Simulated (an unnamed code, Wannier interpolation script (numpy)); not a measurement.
# Strain and the Hall conductivities of LiAg

How sensitive is the Hall response of LiAg to the lattice?

Program: the unnamed code. Level of theory: PBE, plane waves, spinors with spin–orbit coupling; Wannier interpolation. Results are calculated unless marked as measured.

## 1. Set-up

The structure is cubic, space group Pm-3m (No. 221). The conventional cell has a = 3.168 Å, b = 3.168 Å, c = 3.168 Å, α = 90.00°, β = 90.00°, γ = 90.00°. Li has 8 Ag at 2.74 Å nearest. Nearest to Ag lie 8 Li at 2.74 Å. Farther neighbours are not listed.

As a file:

```cif
data_structure
_symmetry_space_group_name_H-M 'Pm-3m'
_symmetry_Int_Tables_number 221
_cell_length_a 3.1680
_cell_length_b 3.1680
_cell_length_c 3.1680
_cell_angle_alpha 90.000
_cell_angle_beta 90.000
_cell_angle_gamma 90.000
_cell_volume 31.79
loop_
_atom_site_label
_atom_site_type_symbol
_atom_site_symmetry_multiplicity
_atom_site_Wyckoff_symbol
_atom_site_fract_x
_atom_site_fract_y
_atom_site_fract_z
_atom_site_occupancy
Li1 Li 1 a 0.00000 0.00000 0.00000 1
Ag1 Ag 1 b 0.50000 0.50000 0.50000 1
```

The cell is taken from the Crystallography Open Database. 

## 2. Self-consistent run, the unnamed code

A spin Hall current needs spin–orbit coupling here, so the states are spinors from the start. The run fixes the density and the energy scale for the windows of the Wannier step. A path through the zone is solved too, as a test for the model.

Input file input.yaml:

```yaml
crystal:
  lattice:
    - [3.168, 0.0, 0.0]
    - [0.0, 3.168, 0.0]
    - [0.0, 0.0, 3.168]
  atoms:
    - { symbol: Li, position: [0.0, 0.0, 0.0] }
    - { symbol: Ag, position: [0.5, 0.5, 0.5] }
kpoints:
  mp_grid: { grid: [7, 7, 7] }
  band_path:
    path:
      - [0.0, 0.0, 0.0]
      - [0.0, 0.5, 0.0]
      - [0.5, 0.5, 0.0]
      - [0.0, 0.0, 0.0]
      - [0.5, 0.5, 0.5]
      - [0.0, 0.5, 0.0]
    npoints: 15
scf:
  occupations: { method: fermi_dirac, width: 0.05 }
  n_extra_bands: 16
  max_iter: 120
hamiltonian:
  xc: pbe
magnetization:
  noncollinear: true
  spin_orbit: true
output:
  write_bands: true
  eigenvalues: true
checkpoint:
  write: ck
```

The run is started by

```bash
$ dft run input.yaml --threads 4 --pin off --max-ram 9216MiB --backend cpu --events-out ev --progress --plain --runs-dir out
```

Numbers of over 12 decimals in the logs are rounded to 6 here.

Log:

```text
scf.n_extra_bands = 16 over 22 filled bands (N_el = 22.0): the run solves 38 bands
Engine: dft, x86_64-unknown-linux-gnu
Pseudopotentials: kind: paw_fr
Pseudopotential: Li, paw_fr, valence charge 3, recommended cutoff 420 eV (normal), Li.paw#standard-fr
Pseudopotential: Ag, paw_fr, valence charge 19, recommended cutoff 420 eV (normal), Ag.paw#standard-fr
Functional definition: PBE
[...]
k-point 0: bands = [... 18 lower, 6.2615, 6.2615, 6.5700, 6.5700, 16.8810, 16.8810, 17.1692, 17.1692, ... 12 higher]
  k-point 1: bands = [... 18 lower, 6.2248, 6.2248, 6.5100, 6.5100, 15.3168, 15.3168, 17.4364, 17.4364, ... 12 higher]
  k-point 2: bands = [... 18 lower, 6.1439, 6.1439, 6.4548, 6.4548, 12.5525, 12.5525, 18.7021, 18.7021, ... 12 higher]
  k-point 19: bands = [... 18 lower, 6.7386, 6.7386, 12.4955, 12.4955, 14.2277, 14.2277, 14.4367, 14.4367, ... 12 higher]
[key lines of the parts left out:]
SCF converged after 8 iterations
Magnetization: |M| = 0.0000 μB,  M = (+0.0000, +0.0000, +0.0000) μB
Free energy (F): -7798.027933 eV
Fermi energy:    10.340566 eV
```

Run time: 3.2 s. Hardware: 4 threads of AMD EPYC 9R14 (Zen 4), shared host; peak memory 0.45 GiB.

This step gave:

- Fermi energy: 10.34 eV

The run, held to time reversal, converged; its Fermi energy lies at 10.34 eV on this program's zero.

## 3. Overlaps and projections

Hall sums need up to millions of k-points, far too many to solve directly. Wannier functions carry the Hamiltonian from a coarse mesh to any point. States in the frozen window are kept exactly on the mesh, and the wide outer window gives the s and p orbitals states to project on.

Trial orbitals: Li 2s, Li 2p, Ag 5s, Ag 5p and Ag 4d (26 spinor functions). The windows are counted from the Fermi energy of the run before: outer to 39.4 eV above it, frozen to 3.0 eV.

input.yaml, the sections that differ from step 2:

```yaml
kpoints:
  mp_grid: { grid: [7, 7, 7] }
checkpoint:
  read: ck
output:
  wannier:
    kmesh: [4, 4, 4]
    projections:
      - { species: Li, l: s, shell: 2 }
      - { species: Li, l: p, shell: 2 }
      - { species: Ag, l: s, shell: 5 }
      - { species: Ag, l: p, shell: 5 }
      - { species: Ag, l: d, shell: 4 }
    seedname: w
    disentanglement: { window: [4.01, 49.69], frozen_window: [4.01, 13.34] }
# crystal, scf, hamiltonian, magnetization: as in step 2
```

Log:

```text
Li: the file doesn't list 2p, so it is added from the neutral free atom; the dataset's partial waves leave at most 2.1e-5 of an orbital's norm unspanned inside its sphere
Ag: the file doesn't list 5p, so it is added from the neutral free atom; the dataset's partial waves leave at most 1.1e-2 of an orbital's norm unspanned inside its sphere
[...]
Crystal: 2 atoms, lattice volume = 31.795 Å³
[...]
k-point 0: bands = [... 18 lower, 6.2615, 6.2615, 6.5700, 6.5700, 16.8810, 16.8810, 17.1692, 17.1692, ... 12 higher]
  k-point 1: bands = [... 18 lower, 6.2248, 6.2248, 6.5100, 6.5100, 15.3168, 15.3168, 17.4364, 17.4364, ... 12 higher]
  k-point 2: bands = [... 18 lower, 6.1439, 6.1439, 6.4548, 6.4548, 12.5524, 12.5524, 18.7021, 18.7021, ... 12 higher]
  k-point 19: bands = [... 18 lower, 6.7386, 6.7386, 12.4955, 12.4955, 14.2277, 14.2277, 14.4367, 14.4367, ... 12 higher]
[key lines of the parts left out:]
SCF converged after 2 iterations
Magnetization: |M| = 0.0000 μB,  M = (+0.0000, +0.0000, +0.0000) μB
Free energy (F): -7798.027933 eV
Fermi energy:    10.340564 eV
```

Wall time 4.9 s (4 threads); peak memory 0.55 GiB.

The run warns that some states missed the solver's threshold; the test on the path below shows whether that reached the model.

The run wrote the overlaps, projections and energies for the next step.

## 4. Sums over the zone

Now the model is summed over the zone. Several meshes show the convergence; the finer ones use the symmetry of the state to skip equivalent points.

A script picks the subspace from the projections, lowers the spread by a short descent, and takes spin and orbital operators from the orthonormalised projections. Pairs of states closer than 0.02 eV are damped in the spin and orbital sums (the key broadening serves the optics alone). Meshes are rounded to multiples of the Wannier mesh, and the results are averaged over the point group, which imposes its zeros and equalities. The tops of the windows are set anew from the energies on the Wannier mesh. 

Input file berry.in:

```
seed = w
model = projections
fermi_energy = 10.34057
temperature = 100
threads = 4
electrons = 12
meshes = 32 32 32  68 68 68  100 100 100
reduce_mesh = true
outer_window = 4.01 48.97
frozen_window = 4.01 13.34
subspace_iterations = 15
spread_steps = 150
start = atomic
broadening = 0.1
bands_file = bands.tsv
path = 0 0 0  0 0.5 0  0.5 0.5 0  0 0 0  0.5 0.5 0.5  0 0.5 0
check_window = 1.5
```

The run is started by

```bash
$ python berry.py berry.in
```

Log:

```text
Wannier interpolation of Berry-phase quantities

 bands 78, functions 26, k-points 64 (4 4 4), neighbours 6
 states in the outer window: 56 to 64; frozen: 10 to 16
 subspace: Omega_I = 18.4360 A^2 after 15 iterations; least singular value of the projections 5.43e-02; spread descent 40 steps; share on the trial orbitals 0.9803
 total spread 30.1247 A^2
   n      centre (A)                     spread (A^2)
   1    0.0000    0.0000    0.0000     1.3656
   2    0.0000    0.0000    0.0000     1.3656
   3    0.0000    0.0000    0.0000     1.1815
   4    0.0000    0.0000    0.0000     1.1815
   5    0.0000    0.0000    0.0000     1.1816
   6    0.0000    0.0000    0.0000     1.1816
[...]
sums are averaged over 96 operations of the point group (48 with time reversal)
 Fermi level of the model for 12 electrons at 100 K: 10.1967 eV (-144 meV from the typed one)

 bands on the path within 1.5 eV of the Fermi level: miss against the run's own, r.m.s. 119.9 meV, largest 449 meV (246 levels)
 model ready after 4 s

 anomalous Hall conductivity at the Fermi level (S/cm)
   mesh            T = 0: yz          zx          xy    |  T: yz          zx          xy       seconds   points summed
   32   32   32          0.0         0.0         0.0  |         0.0         0.0         0.0       6.7     32768
   68   68   68          0.0         0.0         0.0  |         0.0         0.0         0.0       2.3     10560
  100  100  100          0.0         0.0         0.0  |         0.0         0.0         0.0       5.9     29120
 mesh 32 32 32: spin Hall z:xy x:yz y:zx     235.7     235.7     235.7; orbital    -548.8    -548.8    -548.8; Nernst   0.000   0.000   0.000
 mesh 68 68 68: spin Hall z:xy x:yz y:zx     230.7     230.7     230.7; orbital    -543.9    -543.9    -543.9; Nernst   0.000   0.000   0.000
 mesh 100 100 100: spin Hall z:xy x:yz y:zx     231.5     231.5     231.5; orbital    -545.1    -545.1    -545.1; Nernst   0.000   0.000   0.000
 largest part removed by the averaging on the shifted mesh 32 32 32 (noise of model and mesh): ahc 0, shc 4, ohc 4

 at the Fermi level, T = 100 K: states below 12.000, density of states 0.544 /eV a cell
[...]
plasma energies xx yy zz (eV):    7.050    7.050    7.050
[...]
spin Hall conductivity ((hbar/e) S/cm); rows current, columns field
   x         0.0        0.0        0.0
             0.0        0.0      231.5
             0.0     -231.5        0.0
   y         0.0        0.0     -231.5
             0.0        0.0        0.0
           231.5        0.0        0.0
   z         0.0      231.5        0.0
          -231.5        0.0        0.0
             0.0        0.0        0.0
 orbital (atom-centred) Hall conductivity ((hbar/e) S/cm); rows current, columns field
   x         0.0        0.0        0.0
             0.0        0.0     -545.1
             0.0      545.1        0.0
   y         0.0        0.0      545.1
             0.0        0.0        0.0
          -545.1        0.0        0.0
   z         0.0     -545.1        0.0
           545.1        0.0        0.0
             0.0        0.0        0.0
[...]
done after 19 s
```

Wall time 19 s (4 threads); peak memory 0.23 GiB.

The model misses the run's bands near the Fermi energy by more than 50 meV r.m.s. or 400 meV, so its sums are not taken as properties.

This step gave:

```yaml
least_singular_value_of_the_projections: 0.05426
miss_along_the_path_near_the_fermi_energy_r_m_s: 0.1199 eV
miss_along_the_path_near_the_fermi_energy_largest: 0.4493 eV
```

## 5. SCF on spinors, the unnamed code

The cell is changed (axial strain -0.040, counted from the unstrained cell), and the chain is run anew.

The cell differs from the one that the last finished run ended in (a 3.168 → 3.233 Å, b 3.168 → 3.233 Å, c 3.168 → 3.041 Å).

input.yaml, the sections that differ from step 3:

```yaml
crystal:
  lattice:
    - [3.23332646, 0.0, 0.0]
    - [0.0, 3.23332646, 0.0]
    - [0.0, 0.0, 3.04128]
  atoms:
    - { symbol: Li, position: [0.0, 0.0, 0.0] }
    - { symbol: Ag, position: [0.5, 0.5, 0.5] }
kpoints:
  mp_grid: { grid: [7, 7, 7] }
  band_path:
    path:
      - [0.0, 0.0, 0.0]
      - [0.0, 0.5, 0.0]
      - [0.5, 0.5, 0.0]
      - [0.0, 0.0, 0.0]
      - [0.0, 0.0, 0.5]
      - [0.0, 0.5, 0.5]
    npoints: 15
output:
  write_bands: true
  eigenvalues: true
checkpoint:
  write: ck
# scf, hamiltonian, magnetization: as in step 3
```

The run is started by

```bash
$ dft run input.yaml --threads 4 --pin off --max-ram 9216MiB --backend cpu --events-out ev --progress --plain --runs-dir out
```

Log:

```text
[...]
Crystal: 2 atoms, lattice volume = 31.795 Å³
Basis set: ecut = 420 eV, 611 PW (Γ)
Bands: 38, of which v1, the nominal top of the filled ones, is band 22 counted from 1 (21 counted from 0)
Symmetry: 16 space group operations + 16 with time reversal
[...]
k-points: 40 of 343
Projection manifold: j_resolved (fully-relativistic pseudo-atomic orbitals)
[...]
k-point 0: bands = [... 18 lower, 6.3036, 6.3036, 6.5842, 6.5842, 16.4077, 16.4077, 16.6132, 16.6132, ... 12 higher]
  k-point 1: bands = [... 18 lower, 6.1915, 6.1915, 6.4801, 6.4801, 16.2086, 16.2086, 16.9324, 16.9324, ... 12 higher]
  k-point 2: bands = [... 18 lower, 6.1561, 6.1561, 6.3882, 6.3882, 13.2038, 13.2038, 18.2942, 18.2942, ... 12 higher]
  k-point 39: bands = [... 18 lower, 6.7986, 6.7986, 12.5060, 12.5060, 14.2362, 14.2362, 14.4448, 14.4448, ... 12 higher]
[key lines of the parts left out:]
SCF converged after 8 iterations
Magnetization: |M| = 0.0000 μB,  M = (+0.0000, +0.0000, +0.0000) μB
Free energy (F): -7798.033468 eV
Fermi energy:    10.307327 eV
```

Run time: 3.5 s. Hardware: 4 threads; peak memory 0.48 GiB; 9.8 s of CPU time.

Numbers from this step:

- Fermi energy: 10.31 eV

The run, held to time reversal, converged; its Fermi energy lies at 10.31 eV on this program's zero.

## 6. The Wannier set

The Wannier step is made anew for this run.

Trial orbitals: Li 2s, Li 2p, Ag 5s, Ag 5p and Ag 4d (26 spinor functions). The windows are counted from the Fermi energy of the run before: outer to 39.4 eV above it, frozen to 3.0 eV.

input.yaml, the sections that differ from step 5:

```yaml
kpoints:
  mp_grid: { grid: [7, 7, 7] }
checkpoint:
  read: ck
output:
  wannier:
    kmesh: [4, 4, 5]
    projections:
      - { species: Li, l: s, shell: 2 }
      - { species: Li, l: p, shell: 2 }
      - { species: Ag, l: s, shell: 5 }
      - { species: Ag, l: p, shell: 5 }
      - { species: Ag, l: d, shell: 4 }
    seedname: w
    disentanglement:
      window: [4.0, 49.66]
      frozen_window: [4.0, 13.31]
      conv_tol: 1.0e-07
      mix: 0.5
    minimise: true
    conv_tol: 1.0e-05
    max_iter: 1500
    write_tb: true
# crystal, scf, hamiltonian, magnetization: as in step 5
```

Log:

```text
[...]
Crystal: 2 atoms, lattice volume = 31.795 Å³
Basis set: ecut = 420 eV, 611 PW (Γ)
Bands: 38, of which v1, the nominal top of the filled ones, is band 22 counted from 1 (21 counted from 0)
Symmetry: 16 space group operations + 16 with time reversal
[...]
k-points: 40 of 343
Projection manifold: j_resolved (fully-relativistic pseudo-atomic orbitals)
[...]
WARN: <dir> 946 periodic images of 946 elements of H(R) lie 4.88e-4 to 1.95e-3 Å beyond their element's nearest image, near the 9.77e-4 Å window within which an element is shared among its images; whether they share it moves the interpolated H(k) by 5.0e-2 eV (Frobenius norm, root mean square over the Brillouin zone); at the model's own mesh points H(k) does not change
[key lines of the parts left out:]
SCF converged after 2 iterations
Magnetization: |M| = 0.0000 μB,  M = (+0.0000, +0.0000, +0.0000) μB
Free energy (F): -7798.033468 eV
Fermi energy:    10.307331 eV
```

Elapsed: 10 s, on 4 threads; peak memory 0.6 GiB; 33 s of CPU time.

Read from the output:

| Property | Result |
| --- | --- |
| gauge-invariant spread | 18.67 Å² |
| total spread | 24.16 Å² |
| line searches of the spread | 55 |
| subspace iterations | 120 |
| mean miss of frozen states between mesh points | 0.02104 eV |

The run warns that some states missed the solver's threshold; the test on the path below shows whether that reached the model.

## 7. Sums over the zone

The script again builds its own model from the overlaps and sums it.

Input file berry.in:

```
seed = w
model = projections
fermi_energy = 10.30733
temperature = 100
threads = 4
electrons = 12
meshes = 24 24 30  48 48 60  72 72 90
reduce_mesh = true
outer_window = 4.0 48.02
frozen_window = 4.0 13.31
subspace_iterations = 15
spread_steps = 150
start = atomic
broadening = 0.2
bands_file = bands.tsv
path = 0 0 0  0 0.5 0  0.5 0.5 0  0 0 0  0 0 0.5  0 0.5 0.5
check_window = 1.5
```

The run is started by

```bash
$ python berry.py berry.in
```

Log:

```text
Wannier interpolation of Berry-phase quantities

 bands 72, functions 26, k-points 80 (4 4 5), neighbours 6
 states in the outer window: 54 to 60; frozen: 10 to 16
 subspace: Omega_I = 18.8663 A^2 after 15 iterations; least singular value of the projections 5.49e-02; spread descent 42 steps; share on the trial orbitals 0.9827
 total spread 30.8451 A^2
   n      centre (A)                     spread (A^2)
   1    0.0000    0.0000    0.0000     1.4583
   2    0.0000    0.0000    0.0000     1.4583
   3    0.0000    0.0000    0.0000     1.2319
   4    0.0000    0.0000    0.0000     1.2319
   5    0.0000    0.0000    0.0000     1.2177
   6    0.0000    0.0000    0.0000     1.2177
[...]
sums are averaged over 32 operations of the point group (16 with time reversal)
 Fermi level of the model for 12 electrons at 100 K: 10.2202 eV (-87 meV from the typed one)

 bands on the path within 1.5 eV of the Fermi level: miss against the run's own, r.m.s. 56.4 meV, largest 124 meV (288 levels)
 model ready after 5 s

 anomalous Hall conductivity at the Fermi level (S/cm)
   mesh            T = 0: yz          zx          xy    |  T: yz          zx          xy       seconds   points summed
   24   24   30          0.0         0.0         0.0  |         0.0         0.0         0.0       3.8     17280
   48   48   60          0.0         0.0         0.0  |         0.0         0.0         0.0       3.4     15680
   72   72   90          0.0         0.0         0.0  |         0.0         0.0         0.0       8.9     44000
 mesh 24 24 30: spin Hall z:xy x:yz y:zx     239.2     178.5     178.3; orbital    -560.1    -805.3    -334.8; Nernst   0.000   0.000   0.000
 mesh 48 48 60: spin Hall z:xy x:yz y:zx     246.4     173.4     173.0; orbital    -555.6    -799.3    -340.4; Nernst   0.000   0.000   0.000
 mesh 72 72 90: spin Hall z:xy x:yz y:zx     242.8     172.0     171.7; orbital    -557.5    -797.0    -339.0; Nernst   0.000   0.000   0.000
 largest part removed by the averaging on the shifted mesh 24 24 30 (noise of model and mesh): ahc 0, shc 13, ohc 8

 at the Fermi level, T = 100 K: states below 12.001, density of states 0.578 /eV a cell
[...]
plasma energies xx yy zz (eV):    7.137    7.137    7.251
[...]
spin Hall conductivity ((hbar/e) S/cm); rows current, columns field
   x         0.0        0.0        0.0
             0.0        0.0      172.0
             0.0     -171.7        0.0
   y         0.0        0.0     -172.0
             0.0        0.0        0.0
           171.7        0.0        0.0
   z         0.0      242.8        0.0
          -242.8        0.0        0.0
             0.0        0.0        0.0
 orbital (atom-centred) Hall conductivity ((hbar/e) S/cm); rows current, columns field
   x         0.0        0.0        0.0
             0.0        0.0     -797.0
             0.0      339.0        0.0
   y         0.0        0.0      797.0
             0.0        0.0        0.0
          -339.0        0.0        0.0
   z         0.0     -557.5        0.0
           557.5        0.0        0.0
             0.0        0.0        0.0
[...]
done after 21 s
```

Wall time 22 s (4 threads); peak memory 0.24 GiB; 75 s of CPU time.

The model misses the run's bands near the Fermi energy by more than 50 meV r.m.s. or 400 meV, so its sums are not taken as properties.

This step gave:

* least singular value of the projections: 0.05494
* miss along the path near the Fermi energy, r.m.s.: 0.05644 eV
* miss along the path near the Fermi energy, largest: 0.1242 eV

## 8. Self-consistent run, the unnamed code

The cell is changed (volume strain -0.030, counted from the unstrained cell), and the chain is run anew.

The cell differs from the one that the last finished run ended in (a 3.233 → 3.136 Å, b 3.233 → 3.136 Å, c 3.041 → 3.136 Å).

input.yaml, the sections that differ from step 6:

```yaml
crystal:
  lattice:
    - [3.13599781, 0.0, 0.0]
    - [0.0, 3.13599781, 0.0]
    - [0.0, 0.0, 3.13599781]
  atoms:
    - { symbol: Li, position: [0.0, 0.0, 0.0] }
    - { symbol: Ag, position: [0.5, 0.5, 0.5] }
kpoints:
  mp_grid: { grid: [7, 7, 7] }
  band_path:
    path:
      - [0.0, 0.0, 0.0]
      - [0.0, 0.5, 0.0]
      - [0.5, 0.5, 0.0]
      - [0.0, 0.0, 0.0]
      - [0.5, 0.5, 0.5]
      - [0.0, 0.5, 0.0]
    npoints: 15
output:
  write_bands: true
  eigenvalues: true
checkpoint:
  write: ck
# scf, hamiltonian, magnetization: as in step 6
```

The run is started by

```bash
$ dft run input.yaml --threads 4 --pin off --max-ram 9216MiB --backend cpu --events-out ev --progress --plain --runs-dir out
```

Log:

```text
[...]
Crystal: 2 atoms, lattice volume = 30.841 Å³
Basis set: ecut = 420 eV, 619 PW (Γ)
Bands: 38, of which v1, the nominal top of the filled ones, is band 22 counted from 1 (21 counted from 0)
Symmetry: 48 space group operations + 48 with time reversal
[...]
k-points: 20 of 343
Projection manifold: j_resolved (fully-relativistic pseudo-atomic orbitals)
[...]
k-point 0: bands = [... 18 lower, 6.6510, 6.6510, 6.9636, 6.9636, 17.4087, 17.4087, 17.7030, 17.7030, ... 12 higher]
  k-point 1: bands = [... 18 lower, 6.6111, 6.6111, 6.9006, 6.9006, 15.8353, 15.8353, 17.9803, 17.9803, ... 12 higher]
  k-point 2: bands = [... 18 lower, 6.5043, 6.5043, 6.8457, 6.8457, 13.0361, 13.0361, 19.2815, 19.2815, ... 12 higher]
  k-point 19: bands = [... 18 lower, 7.1467, 7.1467, 12.9687, 12.9687, 14.7239, 14.7239, 14.9393, 14.9393, ... 12 higher]
[key lines of the parts left out:]
SCF converged after 8 iterations
Magnetization: |M| = 0.0000 μB,  M = (+0.0000, +0.0000, +0.0000) μB
Free energy (F): -7798.021433 eV
Fermi energy:    10.779179 eV
```

The job ended after 2.2 s (4 threads; peak memory 0.46 GiB; 7.5 s of CPU time).

Numbers from this step:

| Property | Result |
| --- | --- |
| Fermi energy | 10.78 eV |

The run, held to time reversal, converged; its Fermi energy lies at 10.78 eV on this program's zero.

[end of part 1 of 2]

[Logs and program files are shortened in this print: banners, set-up blocks, solver, clock and traceback lines can be left out without a mark of their own.]

[Logs are printed without paths, hosts, clocks, repeated set-up lines and the standing remarks that a program may print on its own settings, such as how far it seeks lower states.]

[Hosts, paths, dates, database ids (printed as entryN), source tags and the programs' standing remarks are cut or masked in the printed files.]

[Where a cell is said to come from a database of computed structures, the database is the Materials Project.]

[Lattice constants of own cells that a recipe calls measured were typed without a cited source.]
